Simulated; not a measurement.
# BN (F-43m): H_i (antibonding, by N), q = −1

Wanted: the geometry of H_i (antibonding, by N) at charge −1 in BN (F-43m), and the states that it brings. We take a cell of 128 host atoms with 1 H put in.

Program: an electronic-structure code. Level of theory: plane-wave PAW DFT, r2SCAN; relaxation and single points of a defect supercell at fixed charge in a uniform background. Results are calculated unless marked as measured.

## (1) The starting structure

The cell holds 129 atoms: 64 B, 64 N and 1 H. Cell: a = 10.210 Å, b = 10.210 Å, c = 10.210 Å, α = 60.0°, β = 60.0°, γ = 60.0°. It derives from BN (space group F-43m). Nearest the centre at fractional (0.354, 0.604, 0.604): H129 at 0.00 Å, N54 at 1.03 Å, B61 at 1.56 Å, B55 at 1.56 Å, B85 at 1.56 Å, N62 at 1.81 Å, N86 at 1.81 Å, N56 at 1.81 Å. The cell carries charge −1.

Screening for the image-charge correction: ε∞ = 4.61, ε0 = 6.79, computed on the host (DFPT, PBEsol, on the LDA cell), and a cell off the functional's own equilibrium shifts the ionic part.

The cell's shortest repeat is 10.2 Å.

## (2) Geometry, r2SCAN

Random displacements of about 0.05 Å break the site symmetry at the start, so that the relaxation can reach a distorted minimum if there is one. Forces are taken at the zone centre alone. The cell holds 1 electron more than the neutral one, with a uniform background that keeps it neutral on the whole.

The input, qm1.relax/input.yaml:

```yaml
crystal:
  lattice:
    - [0.0, 1.8048652, 1.8048652]
    - [1.8048652, 0.0, 1.8048652]
    - [1.8048652, 1.8048652, 0.0]
  atoms:
    - { symbol: B, position: [0.0, 0.0, 0.0] }
    - { symbol: "N", position: [0.25, 0.25, 0.25] }
  supercell: [4, 4, 4]
  defects:
    - { interstitial: { symbol: H, position: [0.35373, 0.60373, 0.60373] } }
total_charge: -1
basis:
  ecutwfc: 500
  xc_grid: 2
hamiltonian:
  xc: r2scan
kpoints:
  mp_grid: { grid: [1, 1, 1] }
scf:
  occupations: { method: fixed }
  max_iter: 80
output:
  forces: true
  charged_corrections: { epsilon: 4.61, static_epsilon: 6.79 }
relax:
  f_tol: 0.02
  max_steps: 80
  random_displacement: { amplitude: 0.05, seed: 7459 }
checkpoint:
  write: "../qm1.relax.run"
  compress: false
  write_wavefunctions: true
  write_every: 100000
```

On the command line:

```bash
$ dft run input.yaml --threads 10 --pin off --max-ram 37683MiB --backend cuda --events-out ev --progress --plain --runs-dir out
```

Numbers of over 12 decimals in the logs are rounded to 6 here.

Output:

```text
[... repeated set-up lines and file paths are left out, and long positions are rounded to six places ...]
Engine: dft, x86_64-unknown-linux-gnu
Pseudopotentials: kind: paw
Pseudopotential: B, paw, valence charge 3, recommended cutoff 500 eV (meta_gga), B.paw
Pseudopotential: N, paw, valence charge 5, recommended cutoff 500 eV (meta_gga), N.paw
Pseudopotential: H, paw, valence charge 1, recommended cutoff 500 eV (meta_gga), H.paw
Functional definition: r2SCAN
  parameter k0 = 0.174
  parameter k1 = 0.065
  parameter a1 = 4.9479
  exchange = r2scan_x(k0 = k0, k1 = k1, a1 = a1)
  correlation = r2scan_c
device memory: the entry about to start is reckoned to put 3.8 GiB on a device that reports 78.6 GiB free
GPU FFT provider: cuFFT
GPU libraries: cuBLAS 13.8.2, cuFFT 12.4.0, cuSOLVER 12.3.4
Crystal: 129 atoms, lattice volume = 752.565 Å³
Basis set: ecut = 500 eV, 19195 PW (Γ), exchange–correlation on 150×150×150 points (8 copies of the dense FFT grid, shifted against one another)
Bands: 386, of which v1, the nominal top of the filled ones, is band 257 counted from 1 (256 counted from 0)
Symmetry: 1 space group operations
k-points: 1
Non-local potential: B, projectors of the file, l = 0: 2, l = 1: 2, l = 2: 1
Non-local potential: N, projectors of the file, l = 0: 2, l = 1: 2, l = 2: 1
Non-local potential: H, projectors of the file, l = 0: 2, l = 1: 1
PAW form: soft (Blöchl's): semilocal exchange-correlation on the pseudo side does not see the compensation charge
PAW frozen core: B, regenerated for the run's functional (the file was generated under x = pbe(κ = 0.804, μ = 0.219515), c = pbe(β = 0.066725))
PAW frozen core: N, regenerated for the run's functional (the file was generated under x = pbe(κ = 0.804, μ = 0.219515), c = pbe(β = 0.066725))
PAW one-centre angular grid: B, 302 points (default); XC on 160 Gauss nodes
PAW one-centre angular grid: N, 302 points (default); XC on 160 Gauss nodes
PAW one-centre angular grid: H, 302 points (default); XC on 160 Gauss nodes
Initial density: superposition of atomic densities (neutral atoms scaled as one to the charged cell's electrons: chi_scale 0, normalization atom), corrected by the library's trained network
Initial wavefunctions: pseudopotential atomic-orbital guess
GPU buffer pool allocated for 421875 grid points (all kernels)
GPU transforms: local potential and band sums: pruned to the plane-wave sphere, on 75×75×75
Functional: x = r2scan, c = r2scan; τ floored in thin density (d = 2e-4 eV/Å³)
SCF iter   1: F=—  HF=-34792.171330 eV  |F-HF|=—  |Δ(HF+E_count)|=         —  Δρ=1.22e-2  dr2=9.32e-1  dr2_τ=2.18e1  ethr=1.77e-3  ⟨swp⟩=4.0  Hψ=1305  notcnv=0  defer=126
preconditioner: auto → Resta (q_TF=auto, 2.560 Å⁻¹)  ε∞=3.6  [insulator: Δε(μ)=0.117 eV  Ē_g=18.902 eV  n_scr=180 (ndim 8)  ℏωp=30.7 eV  f_vac=0.000  ε∞_Penn≈3.6]
SCF iter   2: F=—  HF=-34798.223530 eV  |F-HF|=—  |Δ(HF+E_count)|=    6.05e0  Δρ=8.01e-3  dr2=2.99e-1  dr2_τ=9.50e-3  ethr=1.81e-4  ⟨swp⟩=3.0  Hψ=655  notcnv=0  defer=127
SCF iter   3: F=—  HF=-34798.214596 eV  |F-HF|=—  |Δ(HF+E_count)|=   8.93e-3  Δρ=1.53e-3  dr2=1.92e-2  dr2_τ=3.47e-3  ethr=5.81e-5  ⟨swp⟩=2.0  Hψ=525  notcnv=0  defer=127
SCF iter   4: F=—  HF=-34798.211998 eV  |F-HF|=—  |Δ(HF+E_count)|=   2.60e-3  Δρ=4.95e-4  dr2=2.65e-3  dr2_τ=3.54e-4  ethr=3.73e-6  ⟨swp⟩=2.0  Hψ=525  notcnv=0  defer=127
SCF iter   5: F=—  HF=-34798.212859 eV  |F-HF|=—  |Δ(HF+E_count)|=   8.61e-4  Δρ=1.92e-4  dr2=2.52e-4  dr2_τ=1.55e-5  ethr=5.16e-7  ⟨swp⟩=2.0  Hψ=579  notcnv=0  defer=127
SCF iter   6: F=—  HF=-34798.212898 eV  |F-HF|=—  |Δ(HF+E_count)|=   3.83e-5  Δρ=7.46e-5  dr2=4.97e-5  dr2_τ=5.35e-6  ethr=4.90e-8  ⟨swp⟩=2.0  Hψ=523  notcnv=0  defer=127
SCF iter   7: F=-34798.212895 eV  HF=-34798.212896 eV  |F-HF|=2.29e-7  |Δ(HF+E_count)|=   1.95e-6  Δρ=1.57e-5  dr2=1.78e-6  dr2_τ=8.87e-8  ethr=1.95e-9  ⟨swp⟩=4.0  Hψ=1097  notcnv=0
SCF 1 converged in 7 iterations: F = -34798.212895 eV  dr2 = 1.78e-6
  greatest PAW one-centre occupation: 0.819 electrons in one spin orbital (limit 2), on the N atom at site 53 (counted from 0), in its partial waves of l = 0
relax step   1: F+E_penalty+E_count = -34798.21289546 eV  Δ(F+E_penalty+E_count) = +0.000e0 eV  max|allowed force component| = 5.171e0 eV/Å  Δτ_max = 0.0000 Å  (7 SCF iters, dr2 threshold 1.00e-5 eV, accepted)
[... the SCF cycles and remarks between the steps are left out from here to the last step ...]
relax step   2: F+E_penalty+E_count = -34803.14722560 eV  Δ(F+E_penalty+E_count) = -4.934e0 eV  max|allowed force component| = 2.897e0 eV/Å  Δτ_max = 0.0838 Å  (5 SCF iters, dr2 threshold 1.00e-4 eV, accepted)
relax step   3: F+E_penalty+E_count = -34804.79315646 eV  Δ(F+E_penalty+E_count) = -1.646e0 eV  max|allowed force component| = 2.092e0 eV/Å  Δτ_max = 0.2000 Å  (6 SCF iters, dr2 threshold 1.00e-4 eV, accepted)
relax step   4: F+E_penalty+E_count = -34805.31311244 eV  Δ(F+E_penalty+E_count) = -5.200e-1 eV  max|allowed force component| = 1.858e0 eV/Å  Δτ_max = 0.2000 Å  (5 SCF iters, dr2 threshold 1.00e-4 eV, accepted)
relax step   5: F+E_penalty+E_count = -34806.01676125 eV  Δ(F+E_penalty+E_count) = -7.036e-1 eV  max|allowed force component| = 2.206e0 eV/Å  Δτ_max = 0.2000 Å  (5 SCF iters, dr2 threshold 1.00e-4 eV, accepted)
relax step   6: F+E_penalty+E_count = -34806.50962332 eV  Δ(F+E_penalty+E_count) = -4.929e-1 eV  max|allowed force component| = 1.880e0 eV/Å  Δτ_max = 0.1950 Å  (5 SCF iters, dr2 threshold 1.00e-4 eV, accepted)
relax step   7: F+E_penalty+E_count = -34806.80521852 eV  Δ(F+E_penalty+E_count) = -2.956e-1 eV  max|allowed force component| = 1.489e0 eV/Å  Δτ_max = 0.1608 Å  (5 SCF iters, dr2 threshold 1.00e-4 eV, accepted)
relax step   8: F+E_penalty+E_count = -34807.06415089 eV  Δ(F+E_penalty+E_count) = -2.589e-1 eV  max|allowed force component| = 6.844e-1 eV/Å  Δτ_max = 0.2000 Å  (5 SCF iters, dr2 threshold 1.00e-4 eV, accepted)
relax step   9: F+E_penalty+E_count = -34807.08296201 eV  Δ(F+E_penalty+E_count) = -1.881e-2 eV  max|allowed force component| = 5.450e-1 eV/Å  Δτ_max = 0.1481 Å  (4 SCF iters, dr2 threshold 9.90e-5 eV, accepted)
relax step  10: F+E_penalty+E_count = -34807.10255128 eV  Δ(F+E_penalty+E_count) = -1.959e-2 eV  max|allowed force component| = 1.098e-1 eV/Å  Δτ_max = 0.0500 Å  (4 SCF iters, dr2 threshold 6.28e-5 eV, accepted)
relax step  11: F+E_penalty+E_count = -34807.10789806 eV  Δ(F+E_penalty+E_count) = -5.347e-3 eV  max|allowed force component| = 1.021e-1 eV/Å  Δτ_max = 0.0157 Å  (5 SCF iters, dr2 threshold 7.53e-7 eV, accepted)
relax step  12: F+E_penalty+E_count = -34807.11102897 eV  Δ(F+E_penalty+E_count) = -3.131e-3 eV  max|allowed force component| = 1.723e-1 eV/Å  Δτ_max = 0.0528 Å  (6 SCF iters, dr2 threshold 6.51e-7 eV, accepted)
relax step  13: F+E_penalty+E_count = -34807.11249940 eV  Δ(F+E_penalty+E_count) = -1.470e-3 eV  max|allowed force component| = 2.153e-1 eV/Å  Δτ_max = 0.0106 Å  (4 SCF iters, dr2 threshold 2.57e-5 eV, accepted)
relax step  14: F+E_penalty+E_count = -34807.11455703 eV  Δ(F+E_penalty+E_count) = -2.058e-3 eV  max|allowed force component| = 1.871e-2 eV/Å  Δτ_max = 0.0065 Å  (3 SCF iters, dr2 threshold 4.64e-5 eV, accepted)
iter 1 solved again at ethr=1.99e-9 eV; its pass at ethr=3.10e-3 eV (dr2=1.02e-5 eV) is discarded
SCF iter   1: F=—  HF=-34807.114560 eV  |F-HF|=—  |Δ(HF+E_count)|=         —  Δρ=4.09e-5  dr2=1.02e-5  dr2_τ=1.19e-6  ethr=1.99e-9  ⟨swp⟩=1.0  Hψ=864  notcnv=0  defer=127
SCF iter   2: F=—  HF=-34807.114560 eV  |F-HF|=—  |Δ(HF+E_count)|=   8.89e-8  Δρ=2.26e-5  dr2=1.93e-6  dr2_τ=1.33e-7  ethr=1.99e-9  ⟨swp⟩=3.0  Hψ=456  notcnv=0  defer=127
SCF iter   3: F=—  HF=-34807.114561 eV  |F-HF|=—  |Δ(HF+E_count)|=   4.85e-7  Δρ=7.05e-6  dr2=2.33e-7  dr2_τ=2.14e-8  ethr=3.75e-10  ⟨swp⟩=2.0  Hψ=522  notcnv=0  defer=127
SCF iter   4: F=-34807.114561 eV  HF=-34807.114561 eV  |F-HF|=1.24e-9  |Δ(HF+E_count)|=   6.43e-8  Δρ=7.61e-7  dr2=2.21e-9  dr2_τ=3.24e-10  ethr=1.95e-11  ⟨swp⟩=4.0  Hψ=1093  notcnv=0
SCF 15 converged in 4 iterations: F = -34807.114561 eV  dr2 = 2.21e-9
relax step  15: F+E_penalty+E_count = -34807.11456094 eV  Δ(F+E_penalty+E_count) = -3.914e-6 eV  max|allowed force component| = 1.874e-2 eV/Å  Δτ_max = 0.0000 Å  (4 SCF iters, accepted)
NSCF: frozen V_eff on 1 k-points
the band table was solved once a step of the walk had ended and its energy, with any forces and stress, was formed, with the checks that follow a solve (2814 applications of the Hamiltonian). They found nothing against the state; [...]
iter 1 solved again at ethr=1.00e-12 eV; its pass at ethr=3.10e-3 eV (dr2=2.23e-9 eV) is discarded
SCF iter   1: F=—  HF=-34807.114561 eV  |F-HF|=—  |Δ(HF+E_count)|=         —  Δρ=7.61e-7  dr2=2.21e-9  dr2_τ=3.24e-10  ethr=1.00e-12  ⟨swp⟩=2.0  Hψ=1328  notcnv=0
SCF iter   2: F=-34807.114561 eV  HF=-34807.114561 eV  |F-HF|=5.53e-10  |Δ(HF+E_count)|=  6.69e-10  Δρ=4.35e-7  dr2=7.13e-10  dr2_τ=6.13e-11  ethr=1.00e-12  ⟨swp⟩=2.0  Hψ=647  notcnv=0
SCF 16 converged in 2 iterations: F = -34807.114561 eV  dr2 = 7.13e-10
NSCF: frozen V_eff on 1 k-points
the band table was solved once a step of the walk had ended and its energy, with any forces and stress, was formed, with the checks that follow a solve (1638 applications of the Hamiltonian). They found nothing against the state; [...]
SCF converged after 2 iterations
Free energy (F): -34807.114561 eV
Harris-Foulkes:  -34807.114561 eV  (|F-HF|=5.53e-10)
Internal energy: -34807.114561 eV  (E = F + TS)
E sigma→0 (E₀):  -34807.114561 eV
Fermi energy:    14.827736 eV
--- Per-component energies (eV) ---
  E_band       = 1461.865328
  E_kinetic    = 11995.358333
  E_local      = -11245.732025  (includes V_loc(G=0)·N_el)
  E_nonlocal   = 3579.827257
  E_hartree    = 3194.710665
  E_xc         = -5936.658661
  E_vxc        = -8218.528475  (∫ρ·V_xc dr)
  E_paw        = -13412.633513  (= ΣΔE_a)
  E_vpaw       = -1488.923166  (= ΣTr[D̂ρ^β])
  E_aug_tail   = 0.000648  (compensation charges beyond the density's cutoff)
  E_vtau       = 450.441513  (kinetic-family band-sum trace: ∫τ·v_τ [+ j·A + Jᵃ·Aᵃ] dr)
  E_ewald      = -22978.914840
  E_core_change = -3.072425  (= ΣΔE_core)
  E_smearing   = -0.000000  (= −TS)
  E_closure    = 0.000000  (closes the sum)
  E_deformation_potential = -20.914391  (in the stress; not in F)
  Σ components = -34807.114561   (vs F -34807.114561, Δ=0.00e0)
--- Forces (eV/Å), atoms counted from 1 ---
  atom   1  B      0.00203788     0.00212379    -0.00155112
  atom   2  N     -0.00218278     0.00141195     0.00628170
  [... 51 atoms left out ...]
  atom  54  N     -0.01491798    -0.01709746     0.00857577
  atom  55  B     -0.00266383    -0.00213970     0.00745308
  atom  56  N      0.01255585     0.01212543    -0.00474832
  [... 4 atoms left out ...]
  atom  61  B     -0.01140678     0.00586197     0.00210639
  atom  62  N      0.00209020    -0.00353529    -0.00305173
  [... 22 atoms left out ...]
  atom  85  B      0.00338102    -0.00944701     0.00339942
  atom  86  N     -0.00121299     0.00191942    -0.00292481
  atom  87  B     -0.00411447    -0.00860712     0.00468837
  [... 5 atoms left out ...]
  atom  93  B     -0.00555307    -0.00236552    -0.00513728
  [... 35 atoms left out ...]
  atom 129  H     -0.00623837    -0.00583443     0.00679030
  max |Σ_I F_I| component: 3.83e-3 eV/Å
--- Charged-cell corrections in eV (Makov–Payne, q = -1.000 e, ε = 6.790) ---
  F (periodic)     = -34807.114561  (uncorrected; the corrections below are reported, never added to it)
  E_corr1          = +0.336700  (monopole, q²α_M/2εL)
  F Makov-Payne    = -34806.777861  (F + E_corr1; no measured alignment; for a localised charge, not one spread in a band: unchecked)
  no potential alignment in this run, which stands beside a crystal: run the host's input off dft write-host-input, and read the two finished runs by dft place-levels (neither reads a slab, a wire or a sheet, whose cell leaves a vacuum)
--- Band table (eV) ---
  k-point 0: bands = ["-10.2792", "-8.8844", "-8.7731", "-8.7296", [... 378 left out ...] "24.9935", "25.0115", "25.0117", "25.0124"]
--- Relaxed structure (15 steps of the walk, 15 accepted, 0 SCFs on fresh bases) ---
  F+E_penalty+E_count = -34807.11456094 eV   max|allowed force component| = 1.874e-2 eV/Å
  atoms:
    - { symbol: B, position: [0.000976, 0.000636, -0.000309] }
    - { symbol: N, position: [0.062981, 0.063068, 0.062264] }
    [... 51 atoms left out ...]
    - { symbol: N, position: [0.322567, 0.573062, 0.533253] }
    - { symbol: B, position: [0.225155, 0.475649, 0.825475] }
    - { symbol: N, position: [0.314029, 0.564516, 0.816966] }
    [... 4 atoms left out ...]
    - { symbol: B, position: [0.252073, 0.755439, 0.491842] }
    - { symbol: N, position: [0.313058, 0.812750, 0.561363] }
    [... 22 atoms left out ...]
    - { symbol: B, position: [0.504936, 0.502570, 0.491847] }
    - { symbol: N, position: [0.562259, 0.563547, 0.561364] }
    - { symbol: B, position: [0.499404, 0.501578, 0.749773] }
    [... 5 atoms left out ...]
    - { symbol: B, position: [0.500105, 0.750605, 0.499549] }
    [... 35 atoms left out ...]
    - { symbol: H, position: [0.281435, 0.531948, 0.656605] }
```

Elapsed: 16 s, on 1 × NVIDIA H100 80GB HBM3 with 10 threads of AMD EPYC 7R13 (Zen 3), shared host; peak memory 1.4 GiB.

The steps of the relaxation:

```csv
step,energy less that of the first step (eV),largest force component (eV/Å)
1,0.0000,5.1710
2,-4.9343,2.8975
3,-6.5803,2.0919
4,-7.1002,1.8583
5,-7.8039,2.2065
6,-8.2967,1.8796
7,-8.5923,1.4889
8,-8.8513,0.6844
9,-8.8701,0.5450
10,-8.8897,0.1098
11,-8.8950,0.1021
12,-8.8981,0.1723
13,-8.8996,0.2153
14,-8.9017,0.0187
15,-8.9017,0.0187
```

The atoms that moved most (Å, from the sites as typed, ahead of the random displacement, the mean shift of all atoms taken out):

```csv
atom,dx,dy,dz,length
H129,-0.141,-0.141,-1.040,1.059
B55,0.365,0.365,-0.355,0.626
N54,-0.139,-0.139,0.149,0.247
B61,-0.024,-0.045,0.054,0.074
B85,-0.045,-0.024,0.054,0.074
B53,-0.045,-0.045,0.033,0.072
N56,0.042,0.042,0.025,0.065
N24,0.042,-0.016,-0.033,0.056
```

The largest force component ends at 0.0187 eV/Å, within the tolerance of 0.02 eV/Å. The energy fell by 8.90 eV, counted from the randomly displaced start.

Neighbours of H129 at the end:

```csv
atom,distance (Å)
N54,1.028
B55,1.408
N24,2.025
N56,2.025
N48,2.025
B61,2.027
B85,2.027
B53,2.027
```

Among the bonds that opened: B55–N54 1.56 to 2.44 Å.

[end of part 1 of 2]

[Logs are printed without paths, hosts, clocks, repeated set-up lines and the standing remarks that a program may print on its own settings, such as how far it seeks lower states.]

[Hosts, paths, dates, database ids (printed as entryN), source tags and the programs' standing remarks are cut or masked in the printed files.]

[A defect's name tells the site on which it was built; relaxed atoms can leave that site.]

[For some hosts the program warned that the k-mesh of the response run may be too coarse for force constants and the static dielectric constant; such warnings are not shown here.]
